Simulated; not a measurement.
**One crystal, many levels of theory: LaBiS2O (P4/nmm)**

Wanted: a ladder of band gaps for LaBiS2O (P4/nmm), from density functionals to G0W0.

Main program and level: unnamed code; density functionals, hybrids and G0W0, plane waves, PAW.

### Step 1. Starting point

The structure is tetragonal, space group P4/nmm (No. 129). Conventional cell: a = 4.065 Å, b = 4.065 Å, c = 13.861 Å, α = 90.00°, β = 90.00°, γ = 90.00°. Nearest to La lie 4 O at 2.38 Å and 4 S at 3.20 Å. Bi has 5 S at 2.48 to 2.89 Å nearest. Nearest to S lie 4 Bi at 2.89 Å. S has 1 Bi at 2.48 Å and 4 La at 3.20 Å nearest. O has 4 La at 2.38 Å nearest. Farther neighbours and most contacts between anions are not listed.

Geometry: measured lattice cell, ions relaxed with r2SCAN; the structure entry is the Materials Project's. The runs that relaxed it are not among those shown. Spin-orbit coupling is left out unless a step names it.

The logs state that the PAW files were generated under PBE.

### Step 2. r2SCAN on the 6×6×2 mesh

Levels along a band path and on the mesh show where this functional puts the band edges.

This step: DFT, r2SCAN, plane waves, PAW; PAW set soft_1.

Input file input.yaml:

```yaml
crystal:
  lattice:
    - [4.0646, 0.0, 0.0]
    - [0.0, 4.0646, 0.0]
    - [0.0, 0.0, 13.8614]
  atoms:
    - { symbol: La, position: [0.5, 0.0, 0.589244592] }
    - { symbol: La, position: [0.0, 0.5, 0.410755408] }
    - { symbol: Bi, position: [0.0, 0.5, 0.8700583546] }
    - { symbol: Bi, position: [0.5, 0.0, 0.1299416454] }
    - { symbol: S, position: [0.5, 0.0, 0.8884344053] }
    - { symbol: S, position: [0.0, 0.5, 0.1115655947] }
    - { symbol: S, position: [0.0, 0.5, 0.6909732264] }
    - { symbol: S, position: [0.5, 0.0, 0.3090267736] }
    - { symbol: O, position: [0.0, 0.0, 0.5] }
    - { symbol: O, position: [0.5, 0.5, 0.5] }
kpoints:
  mp_grid: { grid: [6, 6, 2] }
  band_path:
    path:
      - [[0.0, 0.0, 0.0], [0.0, 0.5, 0.0], [0.5, 0.5, 0.0], [0.0, 0.0, 0.0], [0.0, 0.0, 0.5], [0.0, 0.5, 0.5], [0.5, 0.5, 0.5], [0.0, 0.0, 0.5]]
      - [[0.0, 0.5, 0.0], [0.0, 0.5, 0.5]]
      - [[0.5, 0.5, 0.0], [0.5, 0.5, 0.5]]
    npoints: 10
hamiltonian:
  xc: r2scan
  pseudopotentials: { kind: paw, paw: { folder: soft_1 } }
scf:
  occupations: { method: fermi_dirac, width: 0.02 }
  n_extra_bands: 7
output:
  eigenvalues: true
  forces: true
  stress: true
```

The run is started by

```sh
$ dft run input.yaml --threads 24 --pin off --max-ram 82944MiB --backend cuda --events-out ev --progress --plain --runs-dir out --devices 1 --max-vram 78GiB
```

Numbers of over 12 decimals in the logs are rounded to 6 here.

Log:

```text
scf.n_extra_bands = 7 over 44 filled bands (N_el = 88.0): the run solves 51 bands
GPUs: using 1 of 1 available (devices: 1).
Engine: dft, aarch64-unknown-linux-gnu
Pseudopotentials: kind: paw
Pseudopotential: La, paw, valence charge 11, recommended cutoff 500 eV (meta_gga), soft_1/La.paw
Pseudopotential: Bi, paw, valence charge 15, recommended cutoff 500 eV (meta_gga), soft_1/Bi.paw
Pseudopotential: S, paw, valence charge 6, recommended cutoff 500 eV (meta_gga), soft_1/S.paw
Pseudopotential: O, paw, valence charge 6, recommended cutoff 500 eV (meta_gga), soft_1/O.paw
Functional definition: r2SCAN
  parameter k0 = 0.174
  parameter k1 = 0.065
  parameter a1 = 4.9479
  exchange = r2scan_x(k0 = k0, k1 = k1, a1 = a1)
  correlation = r2scan_c
device memory: the entry about to start is reckoned to put 4.2 GiB on a device that reports 171.0 GiB free (of which the cap on the GPU budget leaves the run 78.0 GiB)
GPU FFT provider: cuFFT
GPU libraries: cuBLAS 13.8.1, cuFFT 12.4.0, cuSOLVER 12.3.2
GPU matrix products: emulated (plane waves: as basis.precision tells), large ones in fixed point in workspaces of 1.00 GiB
Crystal: 10 atoms, lattice volume = 229.004 Å³
Basis set: ecut = 500 eV, 5867 PW (Γ), exchange–correlation on 120×120×432 points (64 copies of the dense FFT grid, shifted against one another)
Bands: 51, of which v1, the nominal top of the filled ones, is band 44 counted from 1 (43 counted from 0)
Symmetry: 16 space group operations
Space group: P4/nmm (ITA 129), of the structure as read, at distance tolerance 6.1e-5 Å
k-points: 20 of 72
Non-local potential: La, projectors of the file, l = 0: 3, l = 1: 2, l = 2: 2, l = 3: 3
Non-local potential: Bi, projectors of the file, l = 0: 2, l = 1: 2, l = 2: 2, l = 3: 1
Non-local potential: S, projectors of the file, l = 0: 2, l = 1: 2, l = 2: 1
Non-local potential: O, projectors of the file, l = 0: 2, l = 1: 2, l = 2: 1
PAW form: soft (Blöchl's): semilocal exchange-correlation on the pseudo side does not see the compensation charge
PAW frozen core: La, regenerated for the run's functional (the file was generated under x = pbe(κ = 0.804, μ = 0.219515), c = pbe(β = 0.066725))
PAW frozen core: Bi, regenerated for the run's functional (the file was generated under x = pbe(κ = 0.804, μ = 0.219515), c = pbe(β = 0.066725))
PAW frozen core: S, regenerated for the run's functional (the file was generated under x = pbe(κ = 0.804, μ = 0.219515), c = pbe(β = 0.066725))
PAW frozen core: O, regenerated for the run's functional (the file was generated under x = pbe(κ = 0.804, μ = 0.219515), c = pbe(β = 0.066725))
PAW one-centre angular grid: La, 974 points (default); XC on 160 Gauss nodes
PAW one-centre angular grid: Bi, 590 points (default); XC on 160 Gauss nodes
PAW one-centre angular grid: S, 302 points (default); XC on 160 Gauss nodes
PAW one-centre angular grid: O, 302 points (default); XC on 160 Gauss nodes
Initial density: superposition of atomic densities (chi_scale 0.1, normalization cell, long waves kept (reshape's long-wave potential 0.46 eV rms))
Initial wavefunctions: pseudopotential atomic-orbital guess
GPU buffer pool allocated for 97200 grid points (all kernels)
GPU transforms: local potential and band sums: pruned to the plane-wave sphere, on 30×30×108
Functional: x = r2scan, c = r2scan; τ floored in thin density (d = 2e-4 eV/Å³)
SCF iter   1: F=—  HF=-42131.902527 eV  |F-HF|=—  |Δ(HF+E_count)|=         —  Δρ=3.45e-2  dr2=8.17e0  dr2_τ=1.60e-1  ethr=3.10e-3  ⟨swp⟩=6.8  Hψ=4521  notcnv=0
preconditioner: auto → Resta (q_TF=auto, 2.326 Å⁻¹)  ε∞=4.9  [insulator: Δε(μ)=1.234 eV  Ē_g=9.599 eV  σ=0.020 eV  W_gap=1.00  n_scr=50 (ndim 8)  ℏωp=19.0 eV  f_vac=0.000  D(μ)=0.00/eV (n_scr^D=0)  ε∞_Penn≈4.9]
SCF iter   2: F=—  HF=-42131.150657 eV  |F-HF|=—  |Δ(HF+E_count)|=   7.52e-1  Δρ=1.88e-2  dr2=1.74e0  dr2_τ=2.96e-2  ethr=3.10e-3  ⟨swp⟩=9.4  Hψ=7087  notcnv=0  defer=17
SCF iter   3: F=—  HF=-42131.141281 eV  |F-HF|=—  |Δ(HF+E_count)|=   9.38e-3  Δρ=1.33e-2  dr2=3.47e-1  dr2_τ=4.46e-2  ethr=1.98e-3  ⟨swp⟩=7.5  Hψ=5748  notcnv=0  defer=62
SCF iter   4: F=—  HF=-42131.097388 eV  |F-HF|=—  |Δ(HF+E_count)|=   4.39e-2  Δρ=3.69e-3  dr2=3.92e-2  dr2_τ=2.49e-3  ethr=3.94e-4  ⟨swp⟩=10.2  Hψ=7131  notcnv=0  defer=33
SCF iter   5: F=—  HF=-42131.100866 eV  |F-HF|=—  |Δ(HF+E_count)|=   3.48e-3  Δρ=1.13e-3  dr2=4.54e-3  dr2_τ=1.06e-4  ethr=4.45e-5  ⟨swp⟩=5.0  Hψ=2271  notcnv=0  defer=27
SCF iter   6: F=—  HF=-42131.101563 eV  |F-HF|=—  |Δ(HF+E_count)|=   6.96e-4  Δρ=3.15e-4  dr2=7.10e-4  dr2_τ=3.57e-5  ethr=5.16e-6  ⟨swp⟩=4.3  Hψ=2049  notcnv=0  defer=24
SCF iter   7: F=—  HF=-42131.101548 eV  |F-HF|=—  |Δ(HF+E_count)|=   1.41e-5  Δρ=8.71e-5  dr2=3.84e-5  dr2_τ=1.64e-6  ethr=8.07e-7  ⟨swp⟩=2.2  Hψ=1718  notcnv=0  defer=20
SCF iter   8: F=—  HF=-42131.101700 eV  |F-HF|=—  |Δ(HF+E_count)|=   1.51e-4  Δρ=1.96e-5  dr2=1.00e-6  dr2_τ=4.96e-8  ethr=4.37e-8  ⟨swp⟩=2.0  Hψ=1820  notcnv=0  defer=20
SCF iter   9: F=-42131.101700 eV  HF=-42131.101700 eV  |F-HF|=3.61e-9  |Δ(HF+E_count)|=   6.50e-7  Δρ=4.87e-6  dr2=7.46e-8  dr2_τ=3.66e-9  ethr=1.14e-10  ⟨swp⟩=23.8  Hψ=7823  notcnv=0
the search or the solves at the SCF's close seem to have found levels that the self-consistency loop had missed (the run counts 1). By its estimate they hold under 1e-12 electrons; where the run keeps them, the occupations were computed again with them
SCF 1 converged in 9 iterations: F = -42131.101700 eV  dr2 = 7.46e-8
[...]
device memory: the entry about to start is reckoned to put 11.8 GiB on a device that reports 153.8 GiB free (of which the cap on the GPU budget leaves the run 78.0 GiB)
NSCF: frozen V_eff on 93 k-points, pencils in batches of 32, up to order 228
SCF converged after 9 iterations
Free energy (F): -42131.101700 eV
Harris-Foulkes:  -42131.101700 eV  (|F-HF|=3.61e-9)
Internal energy: -42131.101700 eV  (E = F + TS)
E sigma→0 (E₀):  -42131.101700 eV
Fermi energy:    8.325897 eV
--- Per-component energies (eV) ---
  E_band       = -360.007163
  E_kinetic    = 1636.681945
  E_local      = -5104.424698  (includes V_loc(G=0)·N_el)
  E_nonlocal   = 1229.913861
  E_hartree    = 1926.952713
  E_xc         = -1034.886927
  E_vxc        = -1165.110635  (∫ρ·V_xc dr)
  E_paw        = -35047.281075  (= ΣΔE_a)
  E_vpaw       = -875.545058  (= ΣTr[D̂ρ^β])
  E_aug_tail   = 0.000767  (compensation charges beyond the density's cutoff)
  E_vtau       = 64.572820  (kinetic-family band-sum trace: ∫τ·v_τ [+ j·A + Jᵃ·Aᵃ] dr)
  E_ewald      = -5739.442507
  E_core_change = 1.384220  (= ΣΔE_core)
  E_smearing   = -0.000000  (= −TS)
  E_closure    = 0.000000  (closes the sum)
  Σ components = -42131.101700   (vs F -42131.101700, Δ=0.00e0)
--- Forces (eV/Å), atoms counted from 1 ---
  atom   1  La     0.00000000     0.00000000     0.01457946
  atom   2  La     0.00000000     0.00000000    -0.01457946
  atom   3  Bi    -0.00000000     0.00000000    -0.00149253
  atom   4  Bi    -0.00000000     0.00000000     0.00149253
  atom   5  S     -0.00000000     0.00000000    -0.00351174
  atom   6  S     -0.00000000     0.00000000     0.00351174
  atom   7  S      0.00000000     0.00000000    -0.00040907
  atom   8  S      0.00000000     0.00000000     0.00040907
  atom   9  O      0.00000000    -0.00000000    -0.00000000
  atom  10  O      0.00000000     0.00000000     0.00000000
  max |Σ_I F_I| component: 5.42e-20 eV/Å
--- Stress (GPa, compression-positive) ---
       -0.326340       0.000000       0.000000
        0.000000      -0.326340       0.000000
        0.000000       0.000000       1.143328
  P = ⅓ Tr σ = 0.1635 GPa (1.635 kbar)
--- Band table (eV; the first three rows and the last of 20) ---
  k-point 0: bands = [... 40 lower, 7.2340, 7.2340, 7.6688, 7.6688, 11.6909, 11.9442, 12.0332, 12.2262, ... 3 higher]
  k-point 1: bands = [... 40 lower, 7.2539, 7.4730, 7.6574, 7.6574, 11.7114, 11.7698, 11.9559, 12.1684, ... 3 higher]
  k-point 2: bands = [... 40 lower, 7.1276, 7.1631, 7.5544, 7.5680, 11.3467, 11.7327, 11.7715, 11.9228, ... 3 higher]
  k-point 19: bands = [... 40 lower, 6.6465, 6.6465, 6.8111, 6.8111, 11.9820, 11.9820, 12.7061, 12.7061, ... 3 higher]
```

It took 4 s on 1 × NVIDIA GB200 (shared by 2 runs) with 24 threads of Arm Neoverse V2, shared host; peak memory 1.1 GiB.

Reading the cycles: dr2 is the Hartree energy of the density residual (eV), the measure of convergence; HF is the Harris–Foulkes estimate of the energy, which meets the free energy F at convergence.

Numbers from this step:

* pressure: 0.1635 GPa
* filled bands: 44
* gap: 1.109 eV
* valence top at: k = (0.000, 0.450, 0.000)
* conduction bottom at: X
* least direct gap: 1.127 eV

Over mesh and path the gap is 1.109 eV, from k = (0.000, 0.450, 0.000) to k = (0.000, 0.500, 0.000). The least direct gap found is 1.127 eV, at k = (0.000, 0.450, 0.000). On the 6×6×2 mesh alone the same run gives 1.139 eV, so that mesh misses an edge of r2SCAN: 1.139 − 1.109 = +0.030 eV.

### Step 3. r2SCAN+SOC on the 6×6×2 mesh

This run has two-component orbitals with spin-orbit coupling.

This step: DFT, r2SCAN with spin-orbit coupling, plane waves, PAW; PAW set soft_1.

input.yaml, the sections that differ from step 2:

```yaml
kpoints:
  mp_grid: { grid: [6, 6, 2] }
  band_path:
    path:
      - [0.0, 0.0, 0.0]
      - [0.0, 0.5, 0.0]
      - [0.5, 0.5, 0.0]
      - [0.0, 0.0, 0.5]
      - [0.0, 0.5, 0.5]
      - [0.5, 0.5, 0.5]
      - [0.0, 0.45, 0.0]
    npoints: 1
hamiltonian:
  xc: r2scan
  pseudopotentials: { kind: paw_fr, paw: { folder: soft_1 } }
scf:
  occupations: { method: fermi_dirac, width: 0.02 }
  n_extra_bands: 14
magnetization:
  noncollinear: true
  spin_orbit: true
# crystal, output: as in step 2
```

Log:

```text
[...]
GPUs: using 1 of 1 available (devices: 1).
[...]
non-collinear run that drives no moment, with spin-orbit: no starting moment large enough to seed its density (crystal.atoms[].spin), no starting occupations that ask for one, no magnetisation constraint and no magnetic field, so the semilocal B_xc is pinned to zero
[...]
Crystal: 10 atoms, lattice volume = 229.004 Å³
Basis set: ecut = 500 eV, 5867 PW (Γ), exchange–correlation on 120×120×432 points (64 copies of the dense FFT grid, shifted against one another)
Bands: 102, of which v1, the nominal top of the filled ones, is band 88 counted from 1 (87 counted from 0)
Symmetry: 16 space group operations + 16 with time reversal
[...]
k-points: 20 of 72
Projection manifold: j_resolved (fully-relativistic pseudo-atomic orbitals)
[...]
SCF 1 converged in 9 iterations: F = -42033.364044 eV  dr2 = 9.60e-8
[...]
SCF converged after 9 iterations
[...]
atom   3  Bi     0.00000000     0.00000000     0.04130473
  atom   4  Bi     0.00000000     0.00000000    -0.04130473
  atom   5  S      0.00000000     0.00000000    -0.04962573
  atom   6  S      0.00000000     0.00000000     0.04962573
  atom   7  S      0.00000000     0.00000000    -0.06994919
  atom   8  S      0.00000000     0.00000000     0.06994919
  atom   9  O      0.00000000     0.00000000     0.00000000
  atom  10  O      0.00000000     0.00000000     0.00000000
  max |Σ_I F_I| component: 1.39e-17 eV/Å
--- Stress (GPa, compression-positive) ---
       -0.160557       0.000000       0.000000
        0.000000      -0.160557       0.000000
        0.000000       0.000000       1.251065
  P = ⅓ Tr σ = 0.3100 GPa (3.100 kbar)
--- Band table (eV; the first three rows and the last of 20) ---
[...]
```

It took 3.2 s on 1 × NVIDIA GB200 (shared by 2 runs) with 24 threads; peak memory 1.5 GiB; 21 s of CPU time.

This step gave:

| Property | Result |
| --- | --- |
| pressure | 0.3100 GPa |
| gap | 0.5657 eV |
| valence top at | k = (0.000, 0.450, 0.000) |
| conduction bottom at | k = (0.000, 0.450, 0.000) |
| least direct gap | 0.5657 eV |

Over mesh and listed points the gap is 0.566 eV, direct, at k = (0.000, 0.450, 0.000). r2SCAN+SOC against r2SCAN: 0.566 − 1.109 = −0.543 eV. Mesh, set of files and cutoff are the same, but the conduction bottom lies at another k point, so this need not be the shift of one pair of states. The spin-orbit run sees mesh and listed points alone, so its gap is an upper bound: the coupling can move an edge off these points, and the change over the zone, its sign included where it is small, is not known.

### Step 4. HSE06 on the 4×4×2 mesh

HSE06 mixes in a quarter of exact exchange at short range.

This step: DFT, HSE06, plane waves, PAW; PAW set soft_1.

input.yaml: that of step 3 with these lines changed.

```diff
@@ -17,3 +17,3 @@
 kpoints:
-  mp_grid: { grid: [6, 6, 2] }
+  mp_grid: { grid: [4, 4, 2] }
   band_path:
@@ -29,13 +29,8 @@
 hamiltonian:
-  xc: r2scan
-  pseudopotentials: { kind: paw_fr, paw: { folder: soft_1 } }
+  xc: hse06
+  pseudopotentials: { kind: paw, paw: { folder: soft_1 } }
 scf:
-  occupations: { method: fermi_dirac, width: 0.02 }
-  n_extra_bands: 14
-magnetization:
-  noncollinear: true
-  spin_orbit: true
+  occupations: { method: fixed }
+  n_extra_bands: 7
 output:
   eigenvalues: true
-  forces: true
-  stress: true
```

Log:

```text
[...]
GPUs: using 1 of 1 available (devices: 1).
[...]
davidson cushion auto → on  (no smearing: the cushion is to keep the highest requested band from converging to the state above it; pin scf.eigensolver.cushion to override)
[...]
Crystal: 10 atoms, lattice volume = 229.004 Å³
Basis set: ecut = 420 eV, 4479 PW (Γ)
Bands: 51, of which v1, the nominal top of the filled ones, is band 44 counted from 1 (43 counted from 0)
[...]
Fermi energy:    7.543136 eV
[...]
--- Band table (eV; the first three rows and the last of 12) ---
  k-point 0: bands = [... 40 lower, 6.7873, 6.7873, 7.2026, 7.2026, 12.0659, 12.1502, 12.2841, 12.8781, ... 3 higher]
  k-point 1: bands = [... 40 lower, 6.8141, 7.1122, 7.1858, 7.1858, 11.9271, 12.1310, 12.1846, 12.5208, ... 3 higher]
  k-point 2: bands = [... 40 lower, 6.5956, 6.6968, 6.9882, 7.1453, 10.6631, 11.0716, 11.1134, 11.4044, ... 3 higher]
  k-point 11: bands = [... 40 lower, 5.9725, 5.9725, 6.3919, 6.3919, 12.2156, 12.2156, 13.0439, 13.0439, ... 3 higher]
[key lines of the parts left out:]
Free energy (F): -42072.791495 eV
```

Run time: 12 s. Hardware: 1 × NVIDIA GB200 (shared by 2 runs) with 24 threads; peak memory 1.8 GiB; 73 s of CPU time.

Numbers from this step:

```
gap                     : 1.337 eV
valence top at          : k = (0.000, 0.450, 0.000)
conduction bottom at    : X
least direct gap        : 1.359 eV
exact-exchange fraction : 0.25
```

Over mesh and listed points the gap is 1.337 eV, from k = (0.000, 0.450, 0.000) to k = (0.000, 0.500, 0.000). The least direct gap found is 1.359 eV, at k = (0.000, 0.450, 0.000). On the 4×4×2 mesh alone the same run gives 1.363 eV, so that mesh misses an edge of HSE06: 1.363 − 1.337 = +0.026 eV. HSE06 against r2SCAN: 1.337 − 1.109 = +0.228 eV. The runs also differ in mesh (6×6×2 and 4×4×2) and plane-wave cutoff (500 eV and 420 eV), so how much of this comes from the functional alone is not known. The program's warnings for this run: metallic iterate.

### Step 5. G0W0@r2SCAN, 4×4×2 mesh, 955 empty bands, screening to 150 eV, PAW set soft_1 files

G0W0 replaces the xc potential by a self-energy built once from the orbitals of the start. Levels are corrected in the window of bands that the input names, at points of the mesh.

This step: G0W0 on r2SCAN, plane waves, PAW; PAW set soft_1.

input.yaml: that of step 4 with these lines changed.

```diff
@@ -18,14 +18,4 @@
   mp_grid: { grid: [4, 4, 2] }
-  band_path:
-    path:
-      - [0.0, 0.0, 0.0]
-      - [0.0, 0.5, 0.0]
-      - [0.5, 0.5, 0.0]
-      - [0.0, 0.0, 0.5]
-      - [0.0, 0.5, 0.5]
-      - [0.5, 0.5, 0.5]
-      - [0.0, 0.45, 0.0]
-    npoints: 1
 hamiltonian:
-  xc: hse06
+  xc: r2scan
   pseudopotentials: { kind: paw, paw: { folder: soft_1 } }
@@ -33,4 +23,7 @@
   occupations: { method: fixed }
-  n_extra_bands: 7
-output:
-  eigenvalues: true
+gw:
+  n_empty_bands: 955
+  ecut_chi: 150.0
+  qp_bands: [v3, c3]
+  qp_kpoints: band_edges
+  screening: { model: contour_deformation }
```

Log:

```text
GPUs: using 1 of 1 available (devices: 1).
[...]
Crystal: 10 atoms, lattice volume = 229.004 Å³
Basis set: ecut = 500 eV, 5867 PW (Γ), exchange–correlation on 120×120×432 points (64 copies of the dense FFT grid, shifted against one another)
Bands: 54, of which v1, the nominal top of the filled ones, is band 44 counted from 1 (43 counted from 0)
Symmetry: 16 space group operations
[...]
k-points: 12 of 32
[...]
1    43      7.6498   -20.5530     2.8874   -17.3468  0.7240     7.3276     7.3311  root
[...]
1    45     11.7016   -10.1691    -5.7997   -17.0786  0.7560    12.9272    12.8114  root ?
[...]
7    44      7.3263   -18.4908     1.8184   -16.3753  0.7341     7.0263     7.0291  root
     7    45      9.6345   -10.3792    -3.4440   -13.8518  0.7593     9.6631     9.6631  root
     7    46      9.8575   -10.8925    -3.4445   -14.3874  0.7519     9.9079     9.9078  root
     7    47     11.7214    -9.4205    -4.1466   -13.8334  0.7597    11.9898    11.9876  root
[key lines of the parts left out:]
SCF converged after 9 iterations
```

Wall time 36 s (1 × NVIDIA GB200 (shared by 2 runs) with 24 threads); peak memory 5 GiB; 1.8 min of CPU time.

Numbers from this step:

```
bands summed                                    : 999
RPA ε∞ on this mesh (eigenvalues)               : 6.349, 19.34, 19.34
plane waves in the screening matrix             : 931
G0W0 gap over the corrected points              : 1.382 eV
k of the valence top                            : 0, -0.5, 0
k of the conduction bottom                      : 0, -0.5, 0
starting gap on the mesh                        : 1.137 eV
Z at the valence top                            : 0.7427
Z at the conduction bottom                      : 0.7641
least direct G0W0 gap over the corrected points : 1.382 eV
```

Over 8 of 12 irreducible mesh points the G0W0 gap is 1.382 eV, direct, at k = (0.000, -0.500, 0.000). The r2SCAN gap of this run on the mesh is 1.137 eV. The two states that bound the G0W0 gap lie that far apart at the start, so the correction of the gap is 1.382 − 1.137 = +0.245 eV. The program marks 1 of the 48 corrected levels as in doubt (energies apart, Σc rises), neither edge state among them.

(Part 1 of 2 ends here.)

[Paths, hosts, dates, memory and timing lines, banners, echoed tables and standing remarks are left out of the program output.]

[Logs are printed without paths, hosts, clocks, repeated set-up lines and the standing remarks that a program may print on its own settings, such as how far it seeks lower states.]

[Runs of the session that timed out or met a known fault of the program may be left out.]

[Cells called generated may have been cut or substituted from an entry of the Crystallography Open Database or the Materials Project.]

[Hosts, paths, dates, database ids (printed as entryN), source tags and the programs' standing remarks are cut or masked in the printed files.]

[Where an RPA ε∞ is given, it is that of the G0W0 mesh and is not shown converged in it. Names of k-points follow the symmetry that the program found, which can be lower than the space group named. Band edges on a path are those of the sampled points; other points can move an edge, and change direct to indirect where valleys lie close.]

[Hybrid gaps are those of their k-mesh and are not shown converged in it.]
